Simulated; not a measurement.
Records of electronic-structure calculations.

**MgVBrClO (model structure) sheet: optical absorption**

The cell holds 5 atoms: 1 Br, 1 V, 1 Cl, 1 Mg and 1 O. Cell: a = 4.321 Å, b = 3.947 Å, c = 30.566 Å, α = 90.0°, β = 90.0°, γ = 90.0°. The Cl of the upper face replaced by Br in a single layer of MgVCl2O; then relaxed. Vacuum lies along c.

```xyz
5
Lattice="4.3208 0.0000 0.0000 0.0000 3.9468 0.0000 0.0000 0.0000 30.5659" Properties=species:S:1:pos:R:3
Br    2.1574    1.9734   11.4438
V     2.1583    0.0000    9.6412
Cl    2.1583    1.9734    7.9739
Mg   -0.0019    1.9734    9.5125
O    -0.0023    0.0000    9.5397
```

* method: DFT, PBE+U, plane-wave PAW, default files, scalar-relativistic, independent-particle optical response without local fields (and 2 further levels or steps)
* program: unnamed code
* settings of one run: response mesh 10×10×1, line width 0.1 eV, cutoff 420 eV, Gaussian occupations, smearing width 0.02 eV, geometry relaxed, collinear spin, starting moments 0 2 0 0 0 μB
* cost: 3 runs, 6.7 min in all on 4 threads of Arm Neoverse V2, shared host (the runs of this entry)
* notes: The run is spin-polarised, with a total moment of 3.00 μB a cell (absolute 3.13). Values taken over the cell’s volume include its vacuum. The program’s warnings: optics gap not shown off mesh. Excitons and phonon-assisted transitions are missing, and so are local fields. The magnetic state comes from one start and need not be the lowest.
* gap on the path: 2.55 eV
* static polarisability along x: 1.30 Å
* onset (0.5 % absorbance, or the direct gap if higher): 4.48 eV
* strongest absorbance peak: 11.1 eV
* peak absorbance: 13.3 %

At this level (PBE+U, independent particles) the MgVBrClO sheet has a static in-plane polarisability of 1.30 Å and absorbs 0.0 % of green light at normal incidence (E ∥ x). The absorbance passes 0.5 % only at 4.48 eV, 1.86 eV above the least direct gap: the lowest transitions are weak or forbidden for this polarisation, or few states take part.

[Logs are printed without paths, hosts, clocks, repeated set-up lines and the standing remarks that a program may print on its own settings, such as how far it seeks lower states.]

[Hosts, paths, dates, database ids (printed as entryN), source tags and the programs' standing remarks are cut or masked in the printed files.]
